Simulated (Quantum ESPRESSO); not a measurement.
# AlP: the gap against the share of exact exchange

How does the gap of AlP depend on the share of exact exchange in a hybrid functional?

Method: DFT PBE, scalar-relativistic, plane waves, PseudoDojo norm-conserving pseudopotentials, table sr-pbe-0.4.1-standard, in the first sound run; inputs show where later runs differ, in Quantum ESPRESSO 7.5.

The database entry behind the starting cell differs from later determinations by our own check (0.1 to 0.3 % short, probably kX units), so it need not match the best structure at ambient conditions.

## (1) Starting point

Symmetry: F-43m, No. 216, cubic system. The conventional cell has a = 5.451 Å, b = 5.451 Å, c = 5.451 Å, α = 90.00°, β = 90.00°, γ = 90.00°. Al has 4 P at 2.36 Å nearest. Nearest to P lie 4 Al at 2.36 Å. Farther neighbours are not listed.

Coordinates:

```cif
data_structure
_symmetry_space_group_name_H-M 'F-43m'
_symmetry_Int_Tables_number 216
_cell_length_a 5.4510
_cell_length_b 5.4510
_cell_length_c 5.4510
_cell_angle_alpha 90.000
_cell_angle_beta 90.000
_cell_angle_gamma 90.000
_cell_volume 161.97
loop_
_atom_site_label
_atom_site_type_symbol
_atom_site_symmetry_multiplicity
_atom_site_Wyckoff_symbol
_atom_site_fract_x
_atom_site_fract_y
_atom_site_fract_z
_atom_site_occupancy
Al1 Al 4 a 0.00000 0.00000 0.00000 1
P1 P 4 c 0.25000 0.25000 0.25000 1
```

## (2) Ground state

The semilocal ground state, on a finer mesh, as the point of departure.

The input, scf.in:

```
&CONTROL
  calculation = 'scf'
  prefix      = 'x'
  outdir      = './tmp'
  pseudo_dir  = './pseudo'
  tprnfor     = .true.
  tstress     = .true.
/
&SYSTEM
  ibrav       = 0
  nat         = 2
  ntyp        = 2
  ecutwfc     = 44.0
  occupations = 'fixed'
  nbnd        = 6
/
&ELECTRONS
  conv_thr         = 1.0d-12
  mixing_beta      = 0.7
  electron_maxstep = 100
/
ATOMIC_SPECIES
 Al     26.9815  Al.upf
 P      30.9738  P.upf
CELL_PARAMETERS angstrom
     0.000000000    2.725500000    2.725500000
     2.725500000    0.000000000    2.725500000
     2.725500000    2.725500000    0.000000000
ATOMIC_POSITIONS crystal
 Al     0.000000000   0.000000000   0.000000000
 P      0.750000000   0.750000000   0.750000000
K_POINTS automatic
 8 8 8 0 0 0
```

The run is started by

```sh
$ OMP_NUM_THREADS=1 mpirun -n 4 pw.x -nk 4 -in scf.in > scf.out
```

What it wrote:

```text
Program PWSCF v.7.5

     This program is part of the open-source Quantum ESPRESSO suite
     for quantum simulation of materials; please cite
         "P. Giannozzi et al., J. Phys.:Condens. Matter 21 395502 (2009);
         "P. Giannozzi et al., J. Phys.:Condens. Matter 29 465901 (2017);
         "P. Giannozzi et al., J. Chem. Phys. 152 154105 (2020);
     in publications or presentations arising from this work. More details at

     Message from routine setup:
     using ibrav=0 with symmetry is DISCOURAGED, use correct ibrav instead

     G-vector sticks info
     --------------------
     sticks:   dense  smooth     PW     G-vecs:    dense   smooth      PW
     Sum         649     649    199                10849    10849    1893

     Using Slab Decomposition

     bravais-lattice index     =            0
     lattice parameter (alat)  =       7.2838  a.u.
     unit-cell volume          =     273.2531 (a.u.)^3
     number of atoms/cell      =            2
     number of atomic types    =            2
     number of electrons       =         8.00
     number of Kohn-Sham states=            6
     kinetic-energy cutoff     =      44.0000  Ry
     charge density cutoff     =     176.0000  Ry
     scf convergence threshold =      1.0E-12
     mixing beta               =       0.7000
     number of iterations used =            8  plain     mixing
     Exchange-correlation= PBE
                           (   1   4   3   4   0   0   0)

     celldm(1)=   7.283834  celldm(2)=   0.000000  celldm(3)=   0.000000
     celldm(4)=   0.000000  celldm(5)=   0.000000  celldm(6)=   0.000000

     crystal axes: (cart. coord. in units of alat)
               a(1) = (   0.000000   0.707107   0.707107 )
               a(2) = (   0.707107   0.000000   0.707107 )
               a(3) = (   0.707107   0.707107   0.000000 )

     reciprocal axes: (cart. coord. in units 2 pi/alat)
               b(1) = ( -0.707107  0.707107  0.707107 )
               b(2) = (  0.707107 -0.707107  0.707107 )
               b(3) = (  0.707107  0.707107 -0.707107 )

     PseudoPot. # 1 for Al read from file:
     ./pseudo/Al.upf
     Pseudo is Norm-conserving + core correction, Zval =  3.0
     Using radial grid of 1876 points,  6 beta functions with:
                l(1) =   0
                l(2) =   0
                l(3) =   1
                l(4) =   1
                l(5) =   2
                l(6) =   2

     PseudoPot. # 2 for P  read from file:
     ./pseudo/P.upf
     Pseudo is Norm-conserving + core correction, Zval =  5.0
     Using radial grid of 1298 points,  6 beta functions with:
                l(1) =   0
                l(2) =   0
                l(3) =   1
                l(4) =   1
                l(5) =   2
                l(6) =   2

     atomic species   valence    mass     pseudopotential
     Al                3.00    26.98150     Al( 1.00)
     P                 5.00    30.97380     P ( 1.00)

     24 Sym. Ops. (no inversion) found

   Cartesian axes

     site n.     atom                  positions (alat units)
         1        Al     tau(   1) = (   0.0000000   0.0000000   0.0000000  )
         2        P      tau(   2) = (   1.0606602   1.0606602   1.0606602  )

     number of k points=    29
                       cart. coord. in units 2pi/alat
        k(    1) = (   0.0000000   0.0000000   0.0000000), wk =   0.0039062
        k(    2) = (   0.0883883   0.0883883  -0.0883883), wk =   0.0312500
        k(    3) = (   0.1767767   0.1767767  -0.1767767), wk =   0.0312500
        k(    4) = (   0.2651650   0.2651650  -0.2651650), wk =   0.0312500
        k(    5) = (  -0.3535534  -0.3535534   0.3535534), wk =   0.0156250
        k(    6) = (   0.1767767   0.0000000   0.0000000), wk =   0.0234375
        k(    7) = (   0.2651650   0.0883883  -0.0883883), wk =   0.0937500
        k(    8) = (   0.3535534   0.1767767  -0.1767767), wk =   0.0937500
        k(    9) = (  -0.2651650  -0.4419417   0.4419417), wk =   0.0937500
        k(   10) = (  -0.1767767  -0.3535534   0.3535534), wk =   0.0937500
        k(   11) = (  -0.0883883  -0.2651650   0.2651650), wk =   0.0937500
        k(   12) = (   0.0000000  -0.1767767   0.1767767), wk =   0.0468750
        k(   13) = (   0.3535534   0.0000000   0.0000000), wk =   0.0234375
        k(   14) = (   0.4419417   0.0883883  -0.0883883), wk =   0.0937500
        k(   15) = (  -0.1767767  -0.5303301   0.5303301), wk =   0.0937500
        k(   16) = (  -0.0883883  -0.4419417   0.4419417), wk =   0.0937500
[...]
k(   22) = (   0.3535534   0.1767767   0.0000000), wk =   0.0937500
        k(   23) = (  -0.2651650  -0.4419417   0.6187184), wk =   0.1875000
        k(   24) = (  -0.1767767  -0.3535534   0.5303301), wk =   0.0937500
        k(   25) = (  -0.1767767  -0.5303301   0.7071068), wk =   0.0937500
        k(   26) = (  -0.0883883  -0.4419417   0.6187184), wk =   0.1875000
        k(   27) = (   0.0000000  -0.3535534   0.5303301), wk =   0.0937500
        k(   28) = (  -0.7071068   0.1767767  -0.0000000), wk =   0.0468750
        k(   29) = (  -0.7071068   0.3535534   0.0000000), wk =   0.0234375

     Dense  grid:    10849 G-vectors     FFT dimensions: (  32,  32,  32)

     Initial potential from superposition of free atoms

     starting charge       7.9974, renormalised to       8.0000
     Starting wfcs are    8 randomized atomic wfcs

     per-process dynamical memory:    11.5 Mb

     Self-consistent Calculation

     iteration #  1     ecut=    44.00 Ry     beta= 0.70
     Davidson diagonalization with overlap
     ethr =  1.00E-02,  avg # of iterations =  3.9

     total energy              =     -18.55402105 Ry
     estimated scf accuracy    <       0.09117361 Ry

     iteration #  2     ecut=    44.00 Ry     beta= 0.70
     Davidson diagonalization with overlap
     ethr =  1.14E-03,  avg # of iterations =  2.0

     total energy              =     -18.57515032 Ry
     estimated scf accuracy    <       0.01116272 Ry

     iteration #  3     ecut=    44.00 Ry     beta= 0.70
     Davidson diagonalization with overlap
     ethr =  1.40E-04,  avg # of iterations =  3.7

     total energy              =     -18.57665469 Ry
     estimated scf accuracy    <       0.00055562 Ry

     iteration #  4     ecut=    44.00 Ry     beta= 0.70
     Davidson diagonalization with overlap
     ethr =  6.95E-06,  avg # of iterations =  4.7

     total energy              =     -18.57676842 Ry
     estimated scf accuracy    <       0.00011078 Ry

     iteration #  5     ecut=    44.00 Ry     beta= 0.70
     Davidson diagonalization with overlap
     ethr =  1.38E-06,  avg # of iterations =  3.4

     total energy              =     -18.57680010 Ry
     estimated scf accuracy    <       0.00003320 Ry

     iteration #  6     ecut=    44.00 Ry     beta= 0.70
     Davidson diagonalization with overlap
     ethr =  4.15E-07,  avg # of iterations =  2.1

     total energy              =     -18.57680456 Ry
     estimated scf accuracy    <       0.00000043 Ry

     iteration #  7     ecut=    44.00 Ry     beta= 0.70
     Davidson diagonalization with overlap
     ethr =  5.37E-09,  avg # of iterations =  3.9

     total energy              =     -18.57680504 Ry
     estimated scf accuracy    <       0.00000009 Ry

     iteration #  8     ecut=    44.00 Ry     beta= 0.70
     Davidson diagonalization with overlap
     ethr =  1.13E-09,  avg # of iterations =  1.5

     total energy              =     -18.57680504 Ry
     estimated scf accuracy    <       0.00000002 Ry

     iteration #  9     ecut=    44.00 Ry     beta= 0.70
     Davidson diagonalization with overlap
     ethr =  2.56E-10,  avg # of iterations =  2.0

     total energy              =     -18.57680504 Ry
     estimated scf accuracy    <          2.5E-11 Ry

     iteration # 10     ecut=    44.00 Ry     beta= 0.70
     Davidson diagonalization with overlap
     ethr =  3.09E-13,  avg # of iterations =  7.1

     total energy              =     -18.57680504 Ry
     estimated scf accuracy    <          2.7E-10 Ry

     iteration # 11     ecut=    44.00 Ry     beta= 0.70
     Davidson diagonalization with overlap
     ethr =  3.09E-13,  avg # of iterations =  3.1

     total energy              =     -18.57680504 Ry
     estimated scf accuracy    <          2.7E-11 Ry

     iteration # 12     ecut=    44.00 Ry     beta= 0.70
     Davidson diagonalization with overlap
     ethr =  3.09E-13,  avg # of iterations =  1.0

     total energy              =     -18.57680504 Ry
     estimated scf accuracy    <          5.8E-12 Ry

     iteration # 13     ecut=    44.00 Ry     beta= 0.70
     Davidson diagonalization with overlap
     ethr =  1.00E-13,  avg # of iterations =  1.9

     End of self-consistent calculation

          k = 0.0000 0.0000 0.0000 (  1363 PWs)   bands (ev):

    -6.4580   5.0792   5.0792   5.0792   8.4054   9.6444

          k = 0.0884 0.0884-0.0884 (  1357 PWs)   bands (ev):

    -6.2847   3.8531   4.9303   4.9303   8.8086   9.9287

          k = 0.1768 0.1768-0.1768 (  1351 PWs)   bands (ev):

    -5.7971   1.8952   4.6346   4.6346   8.4202  10.2322

          k = 0.2652 0.2652-0.2652 (  1350 PWs)   bands (ev):

    -5.1410   0.2449   4.3982   4.3982   8.0430  10.0397

          k =-0.3536-0.3536 0.3536 (  1350 PWs)   bands (ev):

    -4.7686  -0.4713   4.3125   4.3125   7.9072   9.8958

          k = 0.1768 0.0000 0.0000 (  1355 PWs)   bands (ev):

    -6.2266   3.9676   4.6044   4.6044   9.0317   9.4990

          k = 0.2652 0.0884-0.0884 (  1346 PWs)   bands (ev):

    -5.8414   2.4570   4.2344   4.3053   8.8146   9.8781

          k = 0.3536 0.1768-0.1768 (  1339 PWs)   bands (ev):

    -5.2252   0.7878   3.8611   4.0247   8.5948   9.9800

          k =-0.2652-0.4419 0.4419 (  1350 PWs)   bands (ev):

    -4.7008  -0.2588   3.4892   4.0424   8.5008   9.7796

          k =-0.1768-0.3536 0.3536 (  1359 PWs)   bands (ev):

    -4.8319  -0.0167   3.3381   4.2724   8.6678   9.8847

          k =-0.0884-0.2652 0.2652 (  1348 PWs)   bands (ev):

    -5.4477   1.3096   3.4867   4.6304   9.0356  10.2113

          k = 0.0000-0.1768 0.1768 (  1365 PWs)   bands (ev):

    -6.0052   2.8884   4.0651   4.9344   9.3473   9.8085

          k = 0.3536 0.0000 0.0000 (  1355 PWs)   bands (ev):

    -5.5697   2.1854   3.7836   3.7836   7.9440   9.1673

          k = 0.4419 0.0884-0.0884 (  1345 PWs)   bands (ev):

    -5.0478   1.0979   3.1769   3.5195   7.8354   9.0709

          k =-0.1768-0.5303 0.5303 (  1348 PWs)   bands (ev):

    -4.5040   0.1641   2.4046   3.5229   7.8705  10.3951

          k =-0.0884-0.4419 0.4419 (  1339 PWs)   bands (ev):

    -4.4183   0.0600   1.9706   3.7895   8.2048  11.2467

          k = 0.0000-0.3536 0.3536 (  1340 PWs)   bands (ev):

[...]
k = 0.5303-0.0000 0.0000 (  1359 PWs)   bands (ev):

[...]
k =-0.0884-0.6187 0.6187 (  1343 PWs)   bands (ev):

[...]
k = 0.0000-0.5303 0.5303 (  1350 PWs)   bands (ev):

[...]
k =-0.7071 0.0000 0.0000 (  1362 PWs)   bands (ev):

[...]
k = 0.3536 0.1768 0.0000 (  1343 PWs)   bands (ev):

[...]
k =-0.2652-0.4419 0.6187 (  1346 PWs)   bands (ev):

[...]
k =-0.1768-0.3536 0.5303 (  1356 PWs)   bands (ev):

[...]
k =-0.1768-0.5303 0.7071 (  1339 PWs)   bands (ev):

    -4.5517   0.4641   2.5627   3.0783   8.0757   8.9964

          k =-0.0884-0.4419 0.6187 (  1347 PWs)   bands (ev):

    -4.1925   0.1151   1.8763   2.9097   8.4698  10.3387

          k = 0.0000-0.3536 0.5303 (  1342 PWs)   bands (ev):

    -4.3174   0.2504   1.7220   3.2368   8.9335  10.7164

          k =-0.7071 0.1768-0.0000 (  1350 PWs)   bands (ev):

    -4.0771  -0.0770   2.4150   2.5618   7.7282   8.6736

          k =-0.7071 0.3536 0.0000 (  1348 PWs)   bands (ev):

    -4.0517   0.1502   1.8888   2.2483   9.4018  11.0376

     highest occupied, lowest unoccupied level (ev):     5.0792    6.6454

!    total energy              =     -18.57680504 Ry
     estimated scf accuracy    <          4.4E-13 Ry

     The total energy is the sum of the following terms:
     one-electron contribution =       3.36093032 Ry
     hartree contribution      =       1.83778649 Ry
     xc contribution           =      -6.30681129 Ry
     ewald contribution        =     -17.46871055 Ry

     convergence has been achieved in  13 iterations

     Forces acting on atoms (cartesian axes, Ry/au):

     atom    1 type  1   force =    -0.00000000   -0.00000000    0.00000000
     atom    2 type  2   force =     0.00000000    0.00000000    0.00000000

     Total force =     0.000000     Total SCF correction =     0.000000

     Computing stress (Cartesian axis) and pressure

          total   stress  (Ry/bohr**3)                   (kbar)     P=       26.68
   0.00018138   0.00000000  -0.00000000           26.68        0.00       -0.00
   0.00000000   0.00018138   0.00000000            0.00       26.68        0.00
   0.00000000   0.00000000   0.00018138            0.00        0.00       26.68

     Writing all to output data dir ./tmp/x.save/ :
     XML data file, charge density, pseudopotentials, collected wavefunctions

   JOB DONE.
```

It took 2.3 s on 4 MPI ranks of Arm Neoverse V1, shared host; peak memory 0.08 GiB.

This step gave:

* free energy: -252.7503 eV
* energy per atom: -126.3752 eV
* volume per atom: 20.25 Å³
* pressure: 2.668 GPa
* gap on the ground-state mesh: 1.566 eV

At this level the gap is 1.57 eV on the k-mesh of the self-consistent run, which can miss the band edges.

(Part 1 of 3 ends here.)

[Launcher and loader lines and one remark on files are left out of these logs.]

[Logs are printed without paths, hosts, clocks, repeated set-up lines and the standing remarks that a program may print on its own settings, such as how far it seeks lower states.]

[Hosts, paths, dates, database ids (printed as entryN), source tags and the programs' standing remarks are cut or masked in the printed files.]
